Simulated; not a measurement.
# Charge state 0 of Br_i (9-fold void) in SrBr2 (Pnma), part 2 of 2

Aim: the structure, spin and electronic states of Br_i (9-fold void) in SrBr2 (Pnma) with charge 0. The model is a cell of 72 host atoms with 1 Br put in.

Plane-wave PAW DFT, PBEsol; relaxation and single points of a defect supercell.

So far: The structure; Geometry, PBEsol.

### 3. Single point

Level of this step: plane-wave PAW DFT, PBEsol; single point of a neutral defect supercell on the structure relaxed with PBEsol; PAW set soft_1.

The relaxed structure is kept and the sampling changed to a 2×2×2 shifted mesh. This run also reports how far each state near the gap is spread, and the spin density at the nuclei.

The sampling is now a 2×2×2 shifted mesh.

The input, q0_M1.point/input.yaml:

```yaml
crystal:
  checkpoint: "../q0_M1.relax.run"
  host: checkpoint
basis:
  ecutwfc: 420
  xc_grid: 2
hamiltonian:
  xc: pbesol
  pseudopotentials: { kind: paw, paw: { folder: soft_1 }, xc_functional: pbe }
kpoints:
  mp_grid: { grid: [2, 2, 2], shift: [0.5, 0.5, 0.5] }
magnetization:
  spin_polarized: true
  initial_magnetization: 1
  spin_locking: { lock_magnetization: hard }
scf:
  occupations: { method: fermi_dirac, width: 0.01 }
  max_iter: 60
output:
  forces: true
  eigenvalues: true
  charged_corrections:
    epsilon: [3.26, 3.26, 3.29]
    static_epsilon: [6.43, 6.55, 6.35]
    defect_position: [0.345408, 0.75, 0.435456]
  eigenstates: { localisation: true }
  populations: true
  efg: {}
checkpoint:
  read: "../q0_M1.relax.run"
  write: "../q0_M1.point.run"
  compress: false
  write_wavefunctions: false
  write_every: 100000
```

Launch:

```console
$ dft run input.yaml --threads 4 --pin off --max-ram 15073MiB --backend cpu --events-out ev --progress --plain --runs-dir out
```

Numbers of over 12 decimals in the logs are rounded to 6 here.

Log:

```text
[...]
crystal.checkpoint: the structure is that of <dir>, a `relax` run, at its step 7: its result, under pbesol at a charge of 0 e; 73 atoms read, 0 with a starting moment; crystal.structure_sha256 for this input is
Sr: output.efg is read without spin–orbit coupling, which moves field gradients at and beside such atoms by some per cent and up to a factor of two; PAW files take it under magnetization.noncollinear and magnetization.spin_orbit
[...]
Crystal: 73 atoms, lattice volume = 2431.172 Å³
Basis set: ecut = 420 eV, 47533 PW (Γ), exchange–correlation on 160×192×216 points (8 copies of the dense FFT grid, shifted against one another)
Bands: 365, of which v1, the nominal top of the filled ones, is band 292 counted from 1 (291 counted from 0)
Symmetry: 1 space group operations
[...]
k-points: 4 of 8 (time reversal used)
[...]
Stability of the state it starts from, as read at its close in the collinear treatment: not read negative (Ritz values of 1 − χ₀K, real part plus size of imaginary part, from 0.96 to 1.4, by its mixing steps under no symmetry); [...]
Starting moments: Σ|m| = 1 μB on 73 of 73 sites; this step starts from the density that it was given
[...]
iter 1 solved again at ethr=4.95e-8 eV; its pass at ethr=3.10e-3 eV (dr2=2.89e-4 eV) is discarded
[...]
SCF iter   4: F=-218054.489916 eV  HF=-218054.489916 eV  |F-HF|=2.27e-9  |Δ(HF+E_count)|=   2.56e-8  Δρ=2.28e-7 (↑2.28e-7 ↓2.06e-7)  dr2=5.21e-9  dr2_m=3.39e-10  M=1.000 μB ∫|m|=1.076 μB  ethr=7.29e-12  ⟨swp⟩=3.5  Hψ=7528  notcnv=0
SCF 1 converged in 4 iterations: F = -218054.489916 eV  dr2 = 5.21e-9
[...]
SCF converged after 4 iterations
Magnetization: 1.0000 μB (292.0000 up, 291.0000 down)
Absolute magnetization: 1.0604 μB (∫|ρ↑−ρ↓|, with the PAW one-centre terms)
[...]
Per-site moments (μB) at R_I (Å): [(0.000279387, 1.255420), (2.3754543979104673e-6, 1.250169), (4.876383402717708e-6, 1.219187), [... 70 left out ...]
Free energy (F): -218054.489916 eV
[...]
Internal energy: -218054.489916 eV  (E = F + TS)
E sigma→0 (E₀):  -218054.489916 eV
Fermi energy:    3.502664 (↑ 5.523277, ↓ 3.441742) eV
[...]
--- Forces (eV/Å), atoms counted from 1 ---
  atom   1  Sr    -0.00083496    -0.00009603    -0.00115985
  atom   2  Sr     0.00174805     0.00088213     0.00044710
  [... 23 atoms left out ...]
  atom  26  Sr     0.00067212    -0.01184416     0.00762389
  [... 2 atoms left out ...]
  atom  29  Br    -0.00350723    -0.00145452     0.00090695
  [... 18 atoms left out ...]
  atom  48  Br    -0.00493430    -0.00487996     0.00515805
  [... 1 atom left out ...]
  atom  50  Sr     0.00201539     0.00594369     0.00107262
  [... 2 atoms left out ...]
  atom  53  Br    -0.00444103     0.00500980    -0.00348439
  [... 1 atom left out ...]
  atom  55  Br     0.00074110     0.00036285     0.00236348
  [... 1 atom left out ...]
  atom  57  Br    -0.01214383    -0.00058367     0.00039230
  [... 10 atoms left out ...]
  atom  68  Br     0.00467124    -0.00053960    -0.00064711
  [... 3 atoms left out ...]
  atom  72  Br    -0.00224976    -0.00349371    -0.00213626
  atom  73  Br     0.01582369     0.01012396    -0.00948808
  max |Σ_I F_I| component: 9.96e-6 eV/Å
--- PAW observables at the nuclei: V_zz in 10²¹ V/m², potentials from the cell's mean, atoms counted from 1 ---
  [... 50 lines on atoms farther from the defect left out ...]
  atom  26  Sr V_zz =    -3.670107   η = 0.3732   by run symmetry: allowed
            electrostatic potential = -5505.770065 V   contact ρ = 413722.609759 e/Å³   contact ρ_s (e/Å³): all electrons -0.054633, valence -0.054219
  [... 4 lines on atoms farther from the defect left out ...]
  atom  29  Br V_zz =    -5.267958   η = 0.9073   by run symmetry: allowed
[...]
atom  48  Br V_zz =    -4.414583   η = 0.2211   by run symmetry: allowed
[...]
atom  50  Sr V_zz =    -3.606323   η = 0.3811   by run symmetry: allowed
[...]
atom  53  Br V_zz =    -5.218339   η = 0.9130   by run symmetry: allowed
[...]
atom  55  Br V_zz =   +27.207259   η = 0.0321   by run symmetry: allowed
[...]
atom  57  Br V_zz =    +5.145250   η = 0.4542   by run symmetry: allowed
[...]
atom  68  Br V_zz =    -4.335570   η = 0.8215   by run symmetry: allowed
[...]
atom  72  Br V_zz =    -4.350619   η = 0.2411   by run symmetry: allowed
[...]
atom  73  Br V_zz =   +47.933876   η = 0.0116   by run symmetry: allowed
[...]
--- Band table (eV; the first three rows and the last of 8) ---
[...]
[... further k-points left out ...]
--- Löwdin populations: 73 sites ---
  site symbol       q [e]    m [muB]
     0     Sr      8.4084     0.0002
     1     Sr      8.4081    -0.0000
  [... 23 atoms left out ...]
    25     Sr      8.4089    -0.0010
  [... 2 atoms left out ...]
    28     Br      7.6725     0.0028
  [... 18 atoms left out ...]
    47     Br      7.6636     0.0205
  [... 1 atom left out ...]
    49     Sr      8.4090    -0.0010
  [... 2 atoms left out ...]
    52     Br      7.6723     0.0031
  [... 1 atom left out ...]
    54     Br      7.4230     0.3502
  [... 1 atom left out ...]
    56     Br      7.6175     0.0895
  [... 10 atoms left out ...]
    67     Br      7.6777     0.0009
  [... 3 atoms left out ...]
    71     Br      7.6646     0.0190
    72     Br      7.3169     0.4731
  spilling = 0.009768 (of n_electrons = 583.000000)
```

Elapsed: 7.1 min, on 4 threads of Intel Xeon Platinum 8259CL at 2.50GHz (Skylake/Cascade Lake), shared host; peak memory 9.9 GiB.

Under PBEsol at a 2×2×2 shifted mesh the largest force component on this structure is 0.02 eV/Å.

From eigenstates.tsv, first k-point; energies on the run's zero. The participation number counts the atoms that a state is spread over, of 73; bands count from 0.

```csv
spin,band,energy (eV),occupation,participation,largest share on,share
down,285,2.785,1.00,22.5,Br7,0.12
down,286,2.795,1.00,25.7,Br31,0.09
down,287,2.828,1.00,26.9,Br7,0.10
down,288,2.870,1.00,27.8,Br7,0.09
down,289,3.073,1.00,6.7,Br73,0.32
down,290,3.109,1.00,6.5,Br73,0.31
down,291,3.775,0.00,3.2,Br73,0.44
down,292,7.818,0.00,71.6,Sr50,0.02
down,293,7.955,0.00,62.6,Sr3,0.03
down,294,8.012,0.00,60.1,Sr52,0.03
down,295,8.043,0.00,55.5,Sr28,0.05
up,286,2.793,1.00,26.6,Br36,0.09
up,287,2.824,1.00,26.7,Br7,0.11
up,288,2.865,1.00,28.8,Br7,0.08
up,289,2.997,1.00,8.3,Br73,0.27
up,290,3.040,1.00,8.0,Br73,0.26
up,291,3.230,1.00,4.3,Br73,0.36
up,292,7.816,0.00,71.6,Sr50,0.02
up,293,7.953,0.00,62.5,Sr3,0.03
up,294,8.010,0.00,60.0,Sr52,0.03
up,295,8.041,0.00,55.6,Sr28,0.05
up,296,8.090,0.00,55.9,Sr14,0.04
```

Under PBEsol at the first k-point of a 2×2×2 shifted mesh, the highest filled state is spin up, spread over 4 of 73 atoms, and the lowest empty one, 0.54 eV above it, is spin down, spread over 3 of 73 atoms.

Valence electrons by atom (Löwdin), nearest atoms first, with the excess over far atoms of the same element, which can also hold differences between inequivalent host sites (the log counts sites from 0):

```csv
atom,distance from the centre (Å),electrons,excess
Br73,0.39,7.317,-0.362
Sr26,3.09,8.409,0.001
Sr50,3.10,8.409,0.001
Br57,3.14,7.618,-0.061
Br48,3.17,7.664,-0.015
Br72,3.19,7.665,-0.014
Br55,3.26,7.423,-0.255
Br68,3.38,7.678,-0.001
```

The largest moments in the atoms' spheres: Br73 0.40, Br55 0.29, Br57 0.08, Br48 0.02, Br72 0.02, Br58 0.01 μB.

Contact couplings A = (2/3) μ0 ge μB gN μN ρs / (2S h), for each element's most abundant magnetic isotope:

```csv
atom,isotope,distance from the centre (Å),contact spin density (e/Å³),A (MHz)
Br57,79Br,3.14,0.523,87.2
Br55,79Br,3.26,0.290,48.3
Br48,79Br,3.17,0.0862,14.4
Br72,79Br,3.19,0.0797,13.3
Br73,79Br,0.39,-0.0595,-9.9
Br58,79Br,6.87,0.0538,9.0
Br34,79Br,6.87,0.0528,8.8
Br56,79Br,6.31,0.0304,5.1
Br29,79Br,3.40,-0.0225,-3.7
Br53,79Br,3.41,-0.0213,-3.5
```

From the caveats of place-levels on the PBEsol run of this state at a 2×2×2 shifted mesh, each cut to its opening words:

- charge 0 (1 μB): its displacements don't fall off away from the defect: farther atoms stand 0.03 Å off the host's places
- charge 0 (1 μB): flagged: stability check not made

### 4. Outcome

```json
{"charge": "0", "total moment": "1.00 μB, locked in the input", "energy gained in the first finished relaxation of this state as set up": "0.77 eV, from the start as set up", "largest displacement from the places given at the start": "0.39 Å", "neighbours of Br73": "Br 2.94, Sr 3.03, Sr 3.04, Br 3.23, Br 3.23, Br 3.30 Å", "highest filled state at the first k-point": "spin up, spread over 4 of 73 atoms", "lowest empty state at the first k-point": "0.54 eV above it, spin down, spread over 3 of 73 atoms", "largest moment in an atom's sphere": "0.40 μB on Br73", "largest contact hyperfine coupling": "87 MHz (79Br, Br57)"}
```

**Reading.** At charge 0 the cell relaxes by 0.77 eV from its start (a figure that depends in part on that start) in its first finished relaxation; after the last one (PBEsol) atoms stand up to 0.39 Å from the places given at the start; at the first k-point the highest filled state is spread over 4 of 73 atoms and the lowest empty one lies 0.54 eV above it. place-levels (PBEsol) holds charge 0 at 1 μB, and puts (+1/0) at 0.49 eV and (0/−1) at 0.95 eV above the valence top, with a gap of 4.42 eV. The energy fell by 0.768 eV from the randomly displaced start; against the sites as typed, Br73 ends farthest off, by 0.39 Å, once the mean shift is taken out. Limits: PBEsol makes the gap too small and tends to spread out bound carriers.

[Logs are printed without paths, hosts, clocks, repeated set-up lines and the standing remarks that a program may print on its own settings, such as how far it seeks lower states.]

[Hosts, paths, dates, database ids (printed as entryN), source tags and the programs' standing remarks are cut or masked in the printed files.]

[A defect's name tells the site on which it was built; relaxed atoms can leave that site.]

[For some hosts the program warned that the k-mesh of the response run may be too coarse for force constants and the static dielectric constant; such warnings are not shown here.]
